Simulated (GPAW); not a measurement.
# BaTiO3: what the settings do to the optical spectrum, part 2 of 2

Aim: to see which settings the spectrum of BaTiO3 depends on, and what each costs.

GPAW 26.7.0; DFT, LDA, plane-wave PAW (GPAW data sets), scalar-relativistic, RPA, optical limit.

So far, electronic dielectric constant ε∞, mean over x, y and z (by symmetry where fewer were run): step 4 (dielectric function, RPA) 6.33.

### Step 7. Broadening, 0.5 eV

The broadening is typed; it stands in for lifetimes and for the finite mesh, and it sets peak heights.

df.py

```python
from gpaw.response.df import DielectricFunction

df = DielectricFunction('full.gpw', frequencies={'type': 'nonlinear', 'domega0': 0.03, 'omega2': 8},
                        ecut=30,
                        eta=0.5,
                        nbands=43,
                        txt='df.txt')
for direction in ['x']:
    df.get_dielectric_function(xc='RPA', direction=direction, filename=f'df_{direction}.csv')
```

Launch:

```bash
OMP_NUM_THREADS=1 python df.py
```

Numbers of over 12 decimals in the logs are rounded to 6 here.

The program printed:

```text
Using integrator: PointIntegrator
NonLinearFrequencyDescriptor(from 0.000 to 79.533 eV, 519 points)
Nonperiodic BCs:  [False False False]
Using integrator: PointIntegrator
NonLinearFrequencyDescriptor(from 0.000 to 79.533 eV, 519 points)
Nonperiodic BCs:  [False False False]

Calculating chi0 body with:
    Ground state adapter containing:
    Number of spins: 1
    Number of kpoints: 512
    Number of irreducible kpoints: 75
    Number of completely occupied states: 20
    Number of partially occupied states: 20

    Linear response parametrization:
    q_c: [0.0, 0.0, 0.0]
[...]
Calculating chi0 optical extensions with:
    Ground state adapter containing:
    Number of spins: 1
    Number of kpoints: 512
    Number of irreducible kpoints: 75
    Number of completely occupied states: 20
    Number of partially occupied states: 20

    Linear response parametrization:
    Number of frequency points: 519
    Planewave cutoff: 30.0
    Number of bands: 43
    Number of planewaves: 27
    Broadening (eta): 0.5
Integrating chi0 head and wings.

Symmetries of q_c:
    Direct symmetries (Uq -> q): 16
    Indirect symmetries (TUq -> q): 0
In total 16 allowed symmetries.

75 groups of equivalent kpoints. 85.3515625% reduction.

Integral kind: spectral function wings
```

Run time: 25 s. Hardware: 1 thread of Arm Neoverse V1, shared host; peak memory 0.3 GiB.

Read-outs, printed or worked out from the files:

```
electronic dielectric constant ε∞ along x                 : 6.277
main peak of Im epsilon, first axis                       : 4.056 eV
centre of weight of the strongest loss peak in the window : 13.30 eV
```

The runs together. Table of Im ε by photon energy; read off at these points:

```
photon energy (eV)  base run  broadening, 0.5 eV
              0.00         0                   0
              0.50    0.0418               0.132
              1.00     0.100               0.307
              1.50     0.238               0.620
              2.00     0.910                1.24
              2.50      2.30                2.23
              3.00      3.79                3.43
              3.30      5.34                4.13
              3.50      4.57                4.51
              3.94      7.48                5.32
              4.00      7.44                5.36
              4.07      7.32                5.37
              4.50      5.47                4.76
              5.00      3.80                3.78
              5.50      2.78                3.21
              6.00      3.19                3.23
              6.50      3.36                3.51
              7.00      4.47                4.00
              7.27      4.95                4.11
              7.50      4.40                4.07
              8.00      3.90                3.99
              8.50      4.47                4.13
              9.00      4.89                4.08
              9.50      3.81                3.76
             10.00      3.89                3.55
             10.50      3.74                3.20
             11.00      2.62                2.69
             11.50      2.28                2.32
             12.00      1.76                1.88
             12.50      1.30                1.48
             13.00     0.960                1.21
             13.50     0.839                1.10
             14.00     0.935                1.11
             14.50      1.07                1.18
             15.00      1.20                1.25
             15.50      1.12                1.27
             16.00      1.34                1.36
             16.50      1.48                1.47
             17.00      1.69                1.57
             17.50      1.58                1.62
             18.00      1.91                1.74
             18.50      1.80                1.79
             19.00      1.85                1.88
             19.50      2.16                2.07
```

ε∞ along x goes from 6.34 to 6.28, the main peak goes from 3.95 to 4.06 eV and the centre of weight of the strongest loss peak goes from 13.0 to 13.3 eV, at about the same cost with the bands' step included (this step alone took 25 s, against 23 s). The two runs hold different numbers of directions, so their times don't compare closely.

### Step 8. Coarser mesh, 4×4×4

The spectrum is a sum over the zone, so the mesh is the first thing to converge.

This step: DFT, LDA, plane-wave PAW (GPAW data sets), scalar-relativistic, bands at fixed density (GPAW 26.7.0).

nscf.py

```python
from ase.dft.bandgap import bandgap
from gpaw import GPAW, FermiDirac

calc = GPAW('gs.gpw').fixed_density(kpts={'size': (4, 4, 4), 'gamma': True}, nbands=49, convergence={'bands': 43},
                                    occupations=FermiDirac(0.001), txt='nscf.txt')
print('gap (eV)', bandgap(calc, output=None)[0])
print('direct gap (eV)', bandgap(calc, direct=True, output=None)[0])
print('top band over the Fermi level (eV)', min(calc.get_eigenvalues(kpt=k)[42] for k in range(len(calc.get_ibz_k_points()))) - calc.get_fermi_level())
calc.write('full.gpw', mode='all')
```

Launch:

```bash
OMP_NUM_THREADS=1 python nscf.py
```

The program printed:

```text
Diagonalizing LCAO Hamiltonian
Converting LCAO to pw mode
convergence criteria:
- Maximum integral of absolute [eigenst]ate change: 4e-08 eV^2 / valence electron
maximum number of iterations: 150

SCF iterations
|iter     |      energy | eigst |  dens |
|iter:   1||             | +3.02 |       |
|iter:   2||             | +1.82 |       |
|iter:   3||             | +0.84 |       |
[...]
|iter:   9||             | -6.27 |       |
|iter:  10||             | -7.36 |       |
|iter:  11||             | -8.02c|       |
SCF steps: 11
  __  _  _
 | _ |_)|_||  |
 |__||  | ||/\| - 26.7.0

Versions:
  Python: 3.12.14
  ASE:    3.29.0
  Numpy:  2.5.5
  Scipy:  1.18.1
  Libxc:  7.0.0

Input parameters:
  mode=PW(ecut=500.0),
  convergence={'bands': 43},
  gpts=array([21, 21, 21]),
  kpts=MonkhorstPack(size=(4, 4, 4), gamma=True),
  maxiter=150,
  nbands=49,
  occupations=Occupations(name='fermi-dirac', width=0.001, fixmagmom=False),
  parallel={},
  xc=XC(name='LDA')

--- standard output ---
gap (eV) 1.682705
direct gap (eV) 1.820933
top band over the Fermi level (eV) 19.936574
```

It took 28 s on 1 thread; peak memory 0.19 GiB.

Against step 3 (now k-mesh 4×4×4), the gap on the k-mesh stays at 1.68 eV.

### Step 9. Dielectric function on the coarser mesh, 4×4×4

This step: DFT, LDA, plane-wave PAW (GPAW data sets), scalar-relativistic, RPA, optical limit (GPAW 26.7.0).

Edit df.py of step 7 so:

```diff
@@ -4,3 +4,3 @@
                         ecut=30,
-                        eta=0.5,
+                        eta=0.15,
                         nbands=43,
```

Launch:

```bash
OMP_NUM_THREADS=1 python df.py
```

The program printed:

```text
Using integrator: PointIntegrator
NonLinearFrequencyDescriptor(from 0.000 to 79.533 eV, 519 points)
Nonperiodic BCs:  [False False False]
Using integrator: PointIntegrator
NonLinearFrequencyDescriptor(from 0.000 to 79.533 eV, 519 points)
Nonperiodic BCs:  [False False False]

Calculating chi0 body with:
    Ground state adapter containing:
    Number of spins: 1
    Number of kpoints: 64
    Number of irreducible kpoints: 18
    Number of completely occupied states: 20
    Number of partially occupied states: 20

    Linear response parametrization:
    q_c: [0.0, 0.0, 0.0]
[...]
Calculating chi0 optical extensions with:
    Ground state adapter containing:
    Number of spins: 1
    Number of kpoints: 64
    Number of irreducible kpoints: 18
    Number of completely occupied states: 20
    Number of partially occupied states: 20

    Linear response parametrization:
    Number of frequency points: 519
    Planewave cutoff: 30.0
    Number of bands: 43
    Number of planewaves: 27
    Broadening (eta): 0.15
Integrating chi0 head and wings.

Symmetries of q_c:
    Direct symmetries (Uq -> q): 16
    Indirect symmetries (TUq -> q): 0
In total 16 allowed symmetries.

18 groups of equivalent kpoints. 71.875% reduction.

Integral kind: spectral function wings
```

Wall time 6.8 s (1 thread); peak memory 0.29 GiB.

Read-outs, printed or worked out from the files:

```
electronic dielectric constant ε∞ along x                 : 6.851
centre of weight of the strongest loss peak in the window : 12.93 eV
```

The sum runs over mesh points 0.39 Å⁻¹ apart with no interpolation, so peaks are partly noise of the mesh, and static values can be far off.

The Im ε has structure finer than the step of the table below, so its rows give means over 1 eV, whole bins alone (the curve runs from 0 to 19.9 eV). Peaks (eV: height): base run 3.9: 7.48, 7.3: 4.95, 9.0: 4.90; dielectric function on the coarser mesh, 4×4×4 2.2: 4.19, 4.2: 9.60, 5.5: 5.90, 6.0: 5.34, 6.5: 4.46, 7.7: 4.48, 9.0: 6.22.

The runs together. The Im ε by photon energy; means over each step:

```
photon energy (eV)  base run  dielectric function on the coarser mesh, 4×4×4
                 1     0.112                                           0.186
                 2     0.982                                            2.25
                 3      3.83                                            3.01
                 4      6.48                                            7.68
                 5      3.76                                            3.73
                 6      3.03                                            4.29
                 7      4.37                                            3.41
                 8      4.20                                            3.61
                 9      4.37                                            4.94
                10      3.87                                            4.04
                11      2.76                                            2.59
                12      1.83                                            1.81
                13     0.999                                            1.02
                14     0.959                                            1.12
                15      1.21                                            1.22
                16      1.32                                            1.24
                17      1.58                                            1.38
                18      1.76                                            1.87
                19      1.91                                            1.95
```

ε∞ along x goes from 6.34 to 6.85 and the centre of weight of the strongest loss peak goes from 13.0 to 12.9 eV, in 25 % of the base run's time with the bands' step included (this step alone took 6.8 s, against 23 s). The two runs hold different numbers of directions, so their times don't compare closely.

### Step 10. Runs side by side

Times include the step that made the bands; memory is that of the last step alone.

Times are for 1 thread of Arm Neoverse V1, shared host. The runs compared:

```
no.                                                               run  electronic dielectric constant ε∞ along x     time  memory (GiB)
  1                                          dielectric function, RPA                                      6.336  2.4 min           0.3
  2                long-range kernel, α = 0.5 with scissors of 1.5 eV                                      6.051  2.4 min           0.3
  3                                                       fewer bands                                      5.259  2.2 min           0.3
  4                                                broadening, 0.5 eV                                      6.277  2.4 min           0.3
  5  dielectric function on the coarser mesh, 4×4×4 (k not converged)                                      6.851     35 s          0.29
```

### Step 11. Results

| Quantity | Value |
| --- | --- |
| electronic dielectric constant ε∞, mean over x, y and z (by symmetry where fewer were run) (RPA) | 6.33 |
| main peak of Im epsilon, first axis | 3.95 eV |
| centre of weight of the strongest loss peak in the window, first axis | 13.0 eV |

**Reading.** ε∞ moves most in “fewer bands, E ∥ x” (-17 %), “dielectric function on the coarser mesh, 4×4×4, E ∥ x” (+8 %) and “long-range kernel, α = 0.5 with scissors of 1.5 eV, E ∥ x” (-4 %). It changes by under 1 % in “broadening, 0.5 eV, E ∥ x”. On the mesh the gap is 1.68 eV and the least direct gap 1.82 eV, so on this mesh the band edges lie at different points. Across the runs of step 10 the electronic dielectric constant ε∞ along x runs from 5.26 (fewer bands) to 6.85 (dielectric function on the coarser mesh, 4×4×4 (k not converged)), while the wall time spans a factor of 4.1. In the base spectrum excitons and phonon-assisted transitions are missing; LDA gaps are as a rule too small, which pulls the onset down and ε∞ up. Long-range and bootstrap kernels model the attraction of electron and hole only roughly. Spin-orbit coupling is left out although heavy atoms are present. The sum runs over mesh points, so small or evenly spaced maxima can still be ripples of the mesh. The curves end at 20 eV, about where the summed bands run out. In this version of GPAW the matrix elements of the optical limit are incomplete, which can lower ε − 1 by up to a tenth where first-row anions or d states rule, and shift it by more in d metals.

[Machine, clock and banner lines and Python warnings are left out of the logs.]

[Logs are printed without paths, hosts, clocks, repeated set-up lines and the standing remarks that a program may print on its own settings, such as how far it seeks lower states.]

[Hosts, paths, dates, database ids (printed as entryN), source tags and the programs' standing remarks are cut or masked in the printed files.]
